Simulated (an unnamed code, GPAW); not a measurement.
# Optical spectrum of CuRhS2 (model structure), level by level, part 2 of 2

How far do the settings move the optical read-outs of CuRhS2 (model structure)? The structure is a model built here, which may or may not match a known phase. It was built so: All O replaced by S in the R-3m structure of CuRhO2. The cell is first relaxed with the unnamed code.

GPAW 26.7.0; DFT, PBE, plane-wave PAW (GPAW data sets), scalar-relativistic, RPA, optical limit.

So far, electronic dielectric constant ε∞, mean over x, y and z (by symmetry where fewer were run): step 5 (dielectric function, RPA) 12.7.

### Step 9. Long-range kernel, α = 0.35 with scissors of 1 eV

A model kernel that shifts strength to the edge, as excitons do.

This step: DFT, PBE, plane-wave PAW (GPAW data sets), scalar-relativistic, linear-response TDDFT with the long-range kernel, α = 0.35, optical limit (GPAW 26.7.0).

The input, df.py:

```python
from gpaw.response.df import DielectricFunction

df = DielectricFunction('full.gpw', frequencies={'type': 'nonlinear', 'domega0': 0.03, 'omega2': 8},
                        ecut=50,
                        eta=0.1,
                        nbands=55,
                        eshift=1,
                        txt='df.txt')
for direction in ['x']:
    df.get_dielectric_function(xc='LR0.35', direction=direction, filename=f'df_{direction}.csv')
```

Command:

```bash
$ OMP_NUM_THREADS=1 python df.py
```

Log:

```text
Using integrator: PointIntegrator
NonLinearFrequencyDescriptor(from 0.000 to 78.754 eV, 518 points)
Nonperiodic BCs:  [False False False]
Using integrator: PointIntegrator
NonLinearFrequencyDescriptor(from 0.000 to 78.754 eV, 518 points)
Nonperiodic BCs:  [False False False]

Calculating chi0 body with:
    Ground state adapter containing:
    Number of spins: 1
    Number of kpoints: 512
    Number of irreducible kpoints: 65
    Number of completely occupied states: 19
    Number of partially occupied states: 19

    Linear response parametrization:
    q_c: [0.0, 0.0, 0.0]
[...]
Calculating chi0 optical extensions with:
    Ground state adapter containing:
    Number of spins: 1
    Number of kpoints: 512
    Number of irreducible kpoints: 65
    Number of completely occupied states: 19
    Number of partially occupied states: 19

    Linear response parametrization:
    Number of frequency points: 518
    Planewave cutoff: 50.0
    Number of bands: 55
    Number of planewaves: 49
    Broadening (eta): 0.1
Integrating chi0 head and wings.

Symmetries of q_c:
    Direct symmetries (Uq -> q): 12
    Indirect symmetries (TUq -> q): 0
In total 12 allowed symmetries.

65 groups of equivalent kpoints. 87.3046875% reduction.

Integral kind: spectral function wings
```

This step gave:

| Quantity | Value |
| --- | --- |
| electronic dielectric constant ε∞ along x | 12.73 |

The sum runs over mesh points 0.26 Å⁻¹ apart with no interpolation, so peaks are partly noise of the mesh and static values carry its error.

The runs together. Table of Im ε by photon energy; read off at these points:

| photon energy (eV) | base run | long-range kernel, α = 0.35 with scissors of 1 eV |
| --- | --- | --- |
| 0.00 | 0 | 0 |
| 0.50 | 0.255 | 0.117 |
| 1.00 | 1.65 | 0.292 |
| 1.50 | 6.72 | 0.711 |
| 2.00 | 14.3 | 4.42 |
| 2.28 | 16.9 | 12.3 |
| 2.50 | 14.1 | 18.5 |
| 2.90 | 11.5 | 26.3 |
| 3.00 | 11.5 | 24.2 |
| 3.50 | 8.84 | 13.9 |
| 4.00 | 7.07 | 11.3 |
| 4.50 | 7.64 | 8.10 |
| 4.65 | 8.09 | 7.38 |
| 5.00 | 6.53 | 6.67 |
| 5.50 | 4.01 | 7.28 |
| 6.00 | 2.86 | 5.74 |
| 6.50 | 2.77 | 3.41 |
| 7.00 | 3.20 | 2.61 |
| 7.50 | 3.90 | 2.70 |
| 8.00 | 2.86 | 3.18 |
| 8.50 | 3.54 | 3.72 |
| 9.00 | 3.59 | 2.75 |
| 9.50 | 2.63 | 3.38 |
| 10.00 | 2.43 | 3.36 |
| 10.50 | 2.28 | 2.46 |
| 11.00 | 2.54 | 2.31 |
| 11.50 | 2.65 | 2.19 |
| 12.00 | 2.61 | 2.49 |
| 12.50 | 2.31 | 2.54 |
| 13.00 | 1.88 | 2.43 |
| 13.50 | 1.76 | 2.14 |
| 14.00 | 1.66 | 1.74 |
| 14.50 | 1.36 | 1.65 |

ε∞ along x goes from 12.8 to 12.7. Kernel and scissors change together here, so their effects are mixed.

### Step 10. Broadening, 0.3 eV

The broadening is typed; it stands in for lifetimes and for the finite mesh, and it sets peak heights.

This step: DFT, PBE, plane-wave PAW (GPAW data sets), scalar-relativistic, RPA, optical limit (GPAW 26.7.0).

The input, df.py:

```python
from gpaw.response.df import DielectricFunction

df = DielectricFunction('full.gpw', frequencies={'type': 'nonlinear', 'domega0': 0.03, 'omega2': 8},
                        ecut=50,
                        eta=0.3,
                        nbands=55,
                        txt='df.txt')
for direction in ['x']:
    df.get_dielectric_function(xc='RPA', direction=direction, filename=f'df_{direction}.csv')
```

Command:

```bash
$ OMP_NUM_THREADS=1 python df.py
```

Log:

```text
Using integrator: PointIntegrator
NonLinearFrequencyDescriptor(from 0.000 to 78.754 eV, 518 points)
Nonperiodic BCs:  [False False False]
Using integrator: PointIntegrator
NonLinearFrequencyDescriptor(from 0.000 to 78.754 eV, 518 points)
Nonperiodic BCs:  [False False False]

Calculating chi0 body with:
    Ground state adapter containing:
    Number of spins: 1
    Number of kpoints: 512
    Number of irreducible kpoints: 65
    Number of completely occupied states: 19
    Number of partially occupied states: 19

    Linear response parametrization:
    q_c: [0.0, 0.0, 0.0]
[...]
Calculating chi0 optical extensions with:
    Ground state adapter containing:
    Number of spins: 1
    Number of kpoints: 512
    Number of irreducible kpoints: 65
    Number of completely occupied states: 19
    Number of partially occupied states: 19

    Linear response parametrization:
    Number of frequency points: 518
    Planewave cutoff: 50.0
    Number of bands: 55
    Number of planewaves: 49
    Broadening (eta): 0.3
Integrating chi0 head and wings.

Symmetries of q_c:
    Direct symmetries (Uq -> q): 12
    Indirect symmetries (TUq -> q): 0
In total 12 allowed symmetries.

65 groups of equivalent kpoints. 87.3046875% reduction.

Integral kind: spectral function wings
```

Numbers from this step:

```
electronic dielectric constant ε∞ along x : 12.69
```

The runs together. The Im ε by photon energy; read off at these points:

| photon energy (eV) | base run | broadening, 0.3 eV |
| --- | --- | --- |
| 0.00 | 0 | 0 |
| 0.50 | 0.255 | 0.702 |
| 1.00 | 1.65 | 2.46 |
| 1.50 | 6.72 | 6.41 |
| 2.00 | 14.3 | 11.4 |
| 2.28 | 16.9 | 12.8 |
| 2.32 | 16.8 | 12.8 |
| 2.50 | 14.1 | 12.2 |
| 3.00 | 11.5 | 10.4 |
| 3.50 | 8.84 | 8.64 |
| 4.00 | 7.07 | 7.27 |
| 4.50 | 7.64 | 7.13 |
| 4.65 | 8.09 | 7.03 |
| 5.00 | 6.53 | 6.22 |
| 5.50 | 4.01 | 4.40 |
| 6.00 | 2.86 | 3.25 |
| 6.50 | 2.77 | 3.05 |
| 7.00 | 3.20 | 3.22 |
| 7.50 | 3.90 | 3.45 |
| 8.00 | 2.86 | 3.13 |
| 8.50 | 3.54 | 3.24 |
| 9.00 | 3.59 | 3.12 |
| 9.50 | 2.63 | 2.63 |
| 10.00 | 2.43 | 2.44 |
| 10.50 | 2.28 | 2.34 |
| 11.00 | 2.54 | 2.50 |
| 11.50 | 2.65 | 2.60 |
| 12.00 | 2.61 | 2.51 |
| 12.50 | 2.31 | 2.24 |
| 13.00 | 1.88 | 1.89 |
| 13.50 | 1.76 | 1.77 |
| 14.00 | 1.66 | 1.61 |
| 14.50 | 1.36 | 1.38 |

ε∞ along x goes from 12.8 to 12.7.

### Step 11. Runs side by side

Missteps, static runs and runs along another axis are left out of this table.

The series side by side:

| no. | run | electronic dielectric constant ε∞ along x |
| --- | --- | --- |
| 1 | dielectric function, RPA | 12.85 |
| 2 | fewer bands | 12.71 |
| 3 | long-range kernel, α = 0.35 with scissors of 1 eV | 12.73 |
| 4 | broadening, 0.3 eV | 12.69 |

### Step 12. Summary of results

```yaml
electronic_dielectric_constant_eps_infinity_mean_over_x_y_and_z_by_symmetry_where_fewer_were_run_rpa: 12.7
```

ε∞, missteps apart, moves most in “local-field cutoff, 100 eV, E ∥ z” (-1 %), “broadening, 0.3 eV, E ∥ x” (-1 %) and “fewer bands, E ∥ x” (-1 %). It changes by under 1 % in “long-range kernel, α = 0.35 with scissors of 1 eV, E ∥ x”. On the mesh the gap is 0.82 eV and the least direct gap 1.02 eV, so on this mesh the band edges lie at different points. In the base spectrum excitons and phonon-assisted transitions are missing; PBE gaps are as a rule too small, which pulls the onset down and ε∞ up. Long-range and bootstrap kernels model the attraction of electron and hole only roughly. In this version of GPAW the matrix elements of the optical limit are incomplete, which can lower ε − 1 by up to a tenth where first-row anions or d states rule, and shift it by more in d metals. In the base run the sum runs over mesh points 0.26 Å⁻¹ apart with no interpolation, so peaks are partly noise of the mesh; over so small a direct gap single mesh points weigh heavily, so ε∞, n and their changes from run to run can be far off.

[Machine, clock and banner lines and Python warnings are left out of the logs.]

[Logs are printed without paths, hosts, clocks, repeated set-up lines and the standing remarks that a program may print on its own settings, such as how far it seeks lower states.]

[Hosts, paths, dates, database ids (printed as entryN), source tags and the programs' standing remarks are cut or masked in the printed files.]
